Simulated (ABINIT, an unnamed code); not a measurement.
# SrClF (P4/nmm): G0W0 on several meshes in ABINIT

How does the mesh move the gap of SrClF (P4/nmm)?

Calculated with ABINIT 10.8.3; LDA and many-body steps on it, plane waves.

Report form: the programs' logs are mostly left out.

### 1. Set-up

It takes space group P4/nmm (No. 129, tetragonal). Conventional cell: a = 4.126 Å, b = 4.126 Å, c = 6.958 Å, α = 90.00°, β = 90.00°, γ = 90.00°. Nearest to Sr lie 4 F at 2.49 Å and 6 Cl at 3.07 to 3.89 Å. Nearest to Cl lie 6 Sr at 3.07 to 3.89 Å. Nearest to F lie 4 Sr at 2.49 Å. Farther neighbours and most contacts between anions are not listed.

Coordinates:

```cif
data_structure
_symmetry_space_group_name_H-M 'P 1'
_symmetry_Int_Tables_number 1
_cell_length_a 4.1259
_cell_length_b 4.1259
_cell_length_c 6.9579
_cell_angle_alpha 90.000
_cell_angle_beta 90.000
_cell_angle_gamma 90.000
_cell_volume 118.44
loop_
_atom_site_label
_atom_site_type_symbol
_atom_site_fract_x
_atom_site_fract_y
_atom_site_fract_z
_atom_site_occupancy
Sr1 Sr 0.50000 0.00000 0.20150 1
Sr2 Sr 0.00000 0.50000 0.79850 1
Cl3 Cl 0.50000 0.00000 0.64290 1
Cl4 Cl 0.00000 0.50000 0.35710 1
F5 F 0.00000 0.00000 0.00000 1
F6 F 0.50000 0.50000 0.00000 1
```

The cell and positions come from the Crystallography Open Database and are kept as given unless a step says otherwise.

### 2. Empty states on the mesh, 4×4×2 mesh, 320 bands

This step: ABINIT 10.8.3; DFT, LDA, plane waves, norm-conserving pseudopotentials.

The sums over transitions need many empty states on a uniform mesh; this step solves for them.

The input, run.abi:

```
acell 3*1.0 Angstrom
rprim 
  4.125900000000 0.000000000000 0.000000000000
  0.000000000000 4.125900000000 0.000000000000
  0.000000000000 0.000000000000 6.957900000000
ntypat 3
znucl 38 17 9
natom 6
typat 1 1 2 2 3 3
xred 
  0.500000000000 0.000000000000 0.201500000000
  0.000000000000 0.500000000000 0.798500000000
  0.500000000000 0.000000000000 0.642900000000
  0.000000000000 0.500000000000 0.357100000000
  0.000000000000 0.000000000000 0.000000000000
  0.500000000000 0.500000000000 0.000000000000
pp_dirpath "pseudos"
pseudos "Sr.upf, Cl.upf, F.upf"
ecut 36
ngkpt 4 4 2
nshiftk 1
shiftk 0 0 0
kptopt 1
chksymbreak 0
iscf -2
irdden 1
istwfk *1
nband 320
nbdbuf 28
tolwfr 1e-09
nstep 60
prtvol 0
indata_prefix "in"
outdata_prefix "out"
tmpdata_prefix "tmp"
```

Run with:

```bash
$ OMP_NUM_THREADS=1 mpirun -n 4 abinit run.abi > log
```

It took 8.9 min on 4 MPI ranks of Arm Neoverse V1, shared host; peak memory 0.81 GiB.

Numbers from this step:

* gap: 5.614 eV
* k of the valence top: 0, 0, 0
* k of the conduction bottom: 0, 0, 0
* least direct gap: 5.614 eV
* k points computed: 12
* lowest point of the top converged band, above the valence top: 91.2569 eV

On this mesh the gap is 5.614 eV.

The density comes from a self-consistent run that is not shown.

### 3. Screening, 4×4×2 mesh, 133 bands, screening to 141.5 eV

The RPA dielectric matrix is built and inverted for each q.

This step: RPA screening on LDA, plane waves, norm-conserving pseudopotentials.

Edit run.abi of step 2 so:

```diff
@@ -24,10 +24,11 @@
 chksymbreak 0
-iscf -2
-irdden 1
 istwfk *1
-nband 320
-nbdbuf 28
-tolwfr 1e-09
-nstep 60
-prtvol 0
+occopt 1
+irdwfk 1
+optdriver 3
+nband 133
+ecuteps 5.2
+inclvkb 2
+awtr 1
+symchi 1
 indata_prefix "in"
```

Wall time 4 min (4 MPI ranks); peak memory 2.5 GiB.

Numbers from this step:

```yaml
eps_infinity_with_local_fields_on_this_mesh_along_the_program_s_q_direction: 2.851
the_same_without_local_fields: 3.260
plasma_frequency: 23.64 eV
plane_waves_in_the_screening_matrix: 437
```

Local fields lower ε∞ by 13 %. On a Γ-centred mesh this coarse the value itself is usually too large, while a short band sum pulls it down.

### 4. 4×4×2

The self-energy is evaluated for the states that the input lists, and the levels follow from it, in one-shot runs by the linearised quasiparticle equation.

This step: G0W0 on LDA, plane waves, norm-conserving pseudopotentials.

Edit run.abi of step 3 so:

```diff
@@ -27,8 +27,15 @@
 irdwfk 1
-optdriver 3
+optdriver 4
 nband 133
+gwcalctyp 0
+ecutsigx 36
+symsigma 1
+nkptgw 1
+kptgw 
+  0.0000000000 0.0000000000 0.0000000000
+bdgw 
+  23 26
 ecuteps 5.2
-inclvkb 2
-awtr 1
-symchi 1
+irdscr 1
+ppmodel 1
 indata_prefix "in"
```

Elapsed: 20 s, on 4 MPI ranks; peak memory 2.1 GiB.

Numbers from this step:

```
G0W0 gap on the points computed              : 8.753 eV
starting gap on the mesh                     : 5.614 eV
k of the valence top                         : 0, 0, 0
k of the conduction bottom                   : 0, 0, 0
Z at the valence top                         : 0.819
Z at the conduction bottom                   : 0.861
least direct G0W0 gap on the computed points : 8.753 eV
```

The gap on the mesh goes from 5.61 eV to 8.75 eV, a correction of +3.14 eV.

### 5. Empty states on the mesh, 2×2×1 mesh, 145 bands

This step: DFT, LDA, plane waves, norm-conserving pseudopotentials.

Edit run.abi of step 4 so:

```diff
@@ -19,3 +19,3 @@
 ecut 36
-ngkpt 4 4 2
+ngkpt 2 2 1
 nshiftk 1
@@ -24,18 +24,10 @@
 chksymbreak 0
+iscf -2
+irdden 1
 istwfk *1
-occopt 1
-irdwfk 1
-optdriver 4
-nband 133
-gwcalctyp 0
-ecutsigx 36
-symsigma 1
-nkptgw 1
-kptgw 
-  0.0000000000 0.0000000000 0.0000000000
-bdgw 
-  23 26
-ecuteps 5.2
-irdscr 1
-ppmodel 1
+nband 145
+nbdbuf 12
+tolwfr 1e-09
+nstep 60
+prtvol 0
 indata_prefix "in"
```

Run time: 56 s. Hardware: 4 MPI ranks; peak memory 0.38 GiB.

This step gave:

| Item | Value |
| --- | --- |
| gap | 5.614 eV |
| k of the valence top | 0, 0, 0 |
| k of the conduction bottom | 0, 0, 0 |
| least direct gap | 5.614 eV |
| k points computed | 3 |
| lowest point of the top converged band, above the valence top | 49.72 eV |

On this mesh the gap is 5.614 eV.

### 6. Screening, 2×2×1 mesh, 133 bands, screening to 141.5 eV

This step: RPA screening on LDA, plane waves, norm-conserving pseudopotentials.

Edit run.abi of step 5 so:

```diff
@@ -24,10 +24,11 @@
 chksymbreak 0
-iscf -2
-irdden 1
 istwfk *1
-nband 145
-nbdbuf 12
-tolwfr 1e-09
-nstep 60
-prtvol 0
+occopt 1
+irdwfk 1
+optdriver 3
+nband 133
+ecuteps 5.2
+inclvkb 2
+awtr 1
+symchi 1
 indata_prefix "in"
```

It took 23 s on 4 MPI ranks; peak memory 0.98 GiB; 93 s of CPU time.

Numbers from this step:

* ε∞ with local fields, on this mesh, along the program's q direction: 3.096
* the same without local fields: 3.524
* plasma frequency: 23.64 eV
* plane waves in the screening matrix: 437

### 7. 2×2×1

This step: G0W0 on LDA, plane waves, norm-conserving pseudopotentials.

Edit run.abi of step 6 so:

```diff
@@ -27,8 +27,15 @@
 irdwfk 1
-optdriver 3
+optdriver 4
 nband 133
+gwcalctyp 0
+ecutsigx 36
+symsigma 1
+nkptgw 1
+kptgw 
+  0.0000000000 0.0000000000 0.0000000000
+bdgw 
+  23 26
 ecuteps 5.2
-inclvkb 2
-awtr 1
-symchi 1
+irdscr 1
+ppmodel 1
 indata_prefix "in"
```

Wall time 7.5 s (4 MPI ranks); peak memory 0.75 GiB.

Numbers from this step:

```
G0W0 gap on the points computed              : 8.654 eV
starting gap on the mesh                     : 5.614 eV
k of the valence top                         : 0, 0, 0
k of the conduction bottom                   : 0, 0, 0
Z at the valence top                         : 0.814
Z at the conduction bottom                   : 0.861
least direct G0W0 gap on the computed points : 8.654 eV
```

Against G0W0 in ABINIT (4×4×2 mesh, 133 bands, screening to 141.5 eV, Godby-Needs plasmon pole), the gap moves by −0.099 eV.

### 8. The runs together

Times are wall times on 4 MPI ranks of Arm Neoverse V1, shared host, good to a factor of about two. A run's time includes the screening step that it read.

| run | mesh | bands | screening cutoff (eV) | DFT gap (eV) | gap on the mesh (eV) | direct (eV) | ε∞ used | time |
| --- | --- | --- | --- | --- | --- | --- | --- | --- |
| 4×4×2 | 4×4×2 | 133 | 141.5 | 5.614 | 8.753 | 8.753 | 2.85 | 4.3 min |
| 2×2×1 | 2×2×1 | 133 | 141.5 | 5.614 | 8.654 | 8.654 | 3.10 | 31 s |

### 9. Summary of results

* 4×4×2: 8.753 eV
* 2×2×1: 8.654 eV
* known limits: not at the basis limit; no spin-orbit coupling; coarse k mesh

In words: 2×2×1: −0.099 eV against 4×4×2. Bands and cutoff are finite, so the gap is not at the basis limit. The miss can reach some tenths of an eV and take either sign; the mesh is an error of its own. In the G0W0 runs levels were corrected at 1 k point alone, so a gap called «on the mesh» is the least over those, and an edge elsewhere would be missed. The 4×4×2 mesh is coarse for this cell, which bears on the long-range parts of exchange and screening. The many-body steps are scalar-relativistic: spin-orbit coupling is not in them.

[Paths, hosts, dates, memory and timing lines, banners, echoed tables and standing remarks are left out of the program output.]

[Logs are printed without paths, hosts, clocks, repeated set-up lines and the standing remarks that a program may print on its own settings, such as how far it seeks lower states.]

[Runs of the session that timed out or met a known fault of the program may be left out.]

[Hosts, paths, dates, database ids (printed as entryN), source tags and the programs' standing remarks are cut or masked in the printed files.]

[G0W0 gaps are taken among the corrected bands and points alone; a level outside them can change the order at an edge.]

[Where the unnamed code stands beside ABINIT at settings called matched, ABINIT's density can come from a denser mesh and the files from another edition; pairs whose starting gaps differed by over 0.03 eV were left out, so agreement reads better than it is.]
